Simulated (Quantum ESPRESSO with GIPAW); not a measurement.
# Octahedral tilting in SrHfO3 seen by 17O

Starting from the cubic perovskite, neighbouring octahedra are turned by θ about [001] in opposite senses, in all three directions (tilt system a⁰a⁰c⁻). The cell and the cations are held, so the in-plane bonds lengthen as 1/cos θ. GIPAW with PBEsol and plane-wave PAW files from pslibrary 1.0.0 recipes (Hf spn, Sr spn, O n), cutoffs 55 and 330 Ry, a 5×5×5 mesh in every shielding run (Quantum ESPRESSO with GIPAW, a patched development version), without spin-orbit coupling. The atoms are held where the series puts them. The cells were built for this series from an entry of the Crystallography Open Database, taken as a prototype, and need not be stable phases. The shielding is averaged over all O atoms of the cell.

One member of the series, SrHfO3 (I4/mcm) at 6 °, as used in the shielding run:

```xyz
10
Lattice="0.0000 4.0900 4.0900 4.0900 0.0000 4.0900 4.0900 4.0900 0.0000" Properties=species:S:1:pos:R:3 pbc="T T T"
Hf    0.0000    0.0000    0.0000
Hf    4.0900    4.0900    4.0900
Sr    2.0450    2.0450    2.0450
Sr    6.1350    6.1350    6.1350
O     2.0450    4.3049    4.0900
O     3.8751    2.0450    4.0900
O     4.0900    4.0900    2.0450
O     6.1350    3.8751    4.0900
O     4.3049    6.1350    4.0900
O     4.0900    4.0900    6.1350
```

```csv
angle θ (°),θ² (deg²),"shortest bond, mean over sites, at O (Å)",mean σ_iso of O (ppm)
0,0.00,2.0450,-79.34
1.5,2.25,2.0455,-79.37
3,9.00,2.0469,-79.50
4.5,20.25,2.0492,-79.76
6,36.00,2.0525,-80.21
7.5,56.25,2.0568,-80.93
9,81.00,2.0620,?
10.5,110.25,2.0682,-83.59
12,144.00,2.0755,-85.78
```

**Task.** Fit mean σ_iso of O against x, the square of the angle in deg²; judge whether a straight line is enough, and predict the withheld row (x = 81.00 deg²).

1. The 8 known rows give Σx = 378.00, Σy = -648.48, Σx² = 37847.2500 and Σxy = -31517.2125.

2. Slope b = (nΣxy − ΣxΣy)/(nΣx² − (Σx)²) = -0.043856 and intercept a = (Σy − bΣx)/n = -78.9878 ppm.

3. Residuals y − a − bx, in the order of the table: -0.35, -0.28, -0.12, +0.12, +0.36, +0.52, +0.23, -0.48 ppm; r.m.s. 0.34 ppm, R² = 0.977. They bend, and a quadratic term takes most of them away: y = -79.327998 − 0.01795240 x − 1.86804e-4 x², r.m.s. 0.0076 ppm.

4. At x = 81.00 deg², inside the fitted range, the line gives -82.54 ppm and the parabola -82.01 ppm.

5. The run gives -82.02 ppm. The line misses by -0.52 ppm, the parabola by +0.01 ppm; that is within twice the r.m.s. of the parabola. Verdict: a line is not enough; the parabola both fits and predicts better.

Between neighbouring rows of the full table the slope is -0.13 ppm for 10 deg² of θ² at the low end and -0.65 at the high end. Turning by −θ gives the same structure shifted by one cell, so a mean over an element is even in θ: hence the fit against θ². The macroscopic shape term is left out. It is common to all sites of a cell; for a sphere, judged roughly from the xx and yy parts of the valence susceptibility, it lies between 6.5 and 7.0 ppm in these runs.

Measured cost of this study's runs, whether or not they are used above (PBEsol, SrHfO3, 10 atoms, cutoff 55 Ry), on shared hosts:

| program | run | k-mesh | hardware | runs | wall time |
| --- | --- | --- | --- | --- | --- |
| Quantum ESPRESSO's pw.x | SCF | 4×4×4 | 4 MPI ranks of AMD EPYC (Zen 3) | 1 | 4.9 min |
| Quantum ESPRESSO's pw.x | SCF | 5×5×5 | 4 MPI ranks of AMD EPYC (Zen 3) | 1 | 6 min |
| Quantum ESPRESSO's gipaw.x | NMR shieldings | 5×5×5 | 4 MPI ranks of AMD EPYC (Zen 3) | 1 | 41 min |
| Quantum ESPRESSO's pw.x | SCF | 4×4×4 | 4 MPI ranks of Arm Neoverse V1 | 8 | 1.9 to 3.2 min each |
| Quantum ESPRESSO's pw.x | SCF | 5×5×5 | 4 MPI ranks of Arm Neoverse V1 | 8 | 2.5 to 5 min each |
| Quantum ESPRESSO's gipaw.x | NMR shieldings | 5×5×5 | 4 MPI ranks of Arm Neoverse V1 | 8 | 14 to 27 min each |

Each time is that of one step. Some steps read the files of earlier runs, which need not all be listed here.

[Logs are printed without paths, hosts, clocks, repeated set-up lines and the standing remarks that a program may print on its own settings, such as how far it seeks lower states.]

[Hosts, paths, dates, database ids (printed as entryN), source tags and the programs' standing remarks are cut or masked in the printed files.]

[This study's Quantum ESPRESSO runs used a patched development version (8.0dev).]
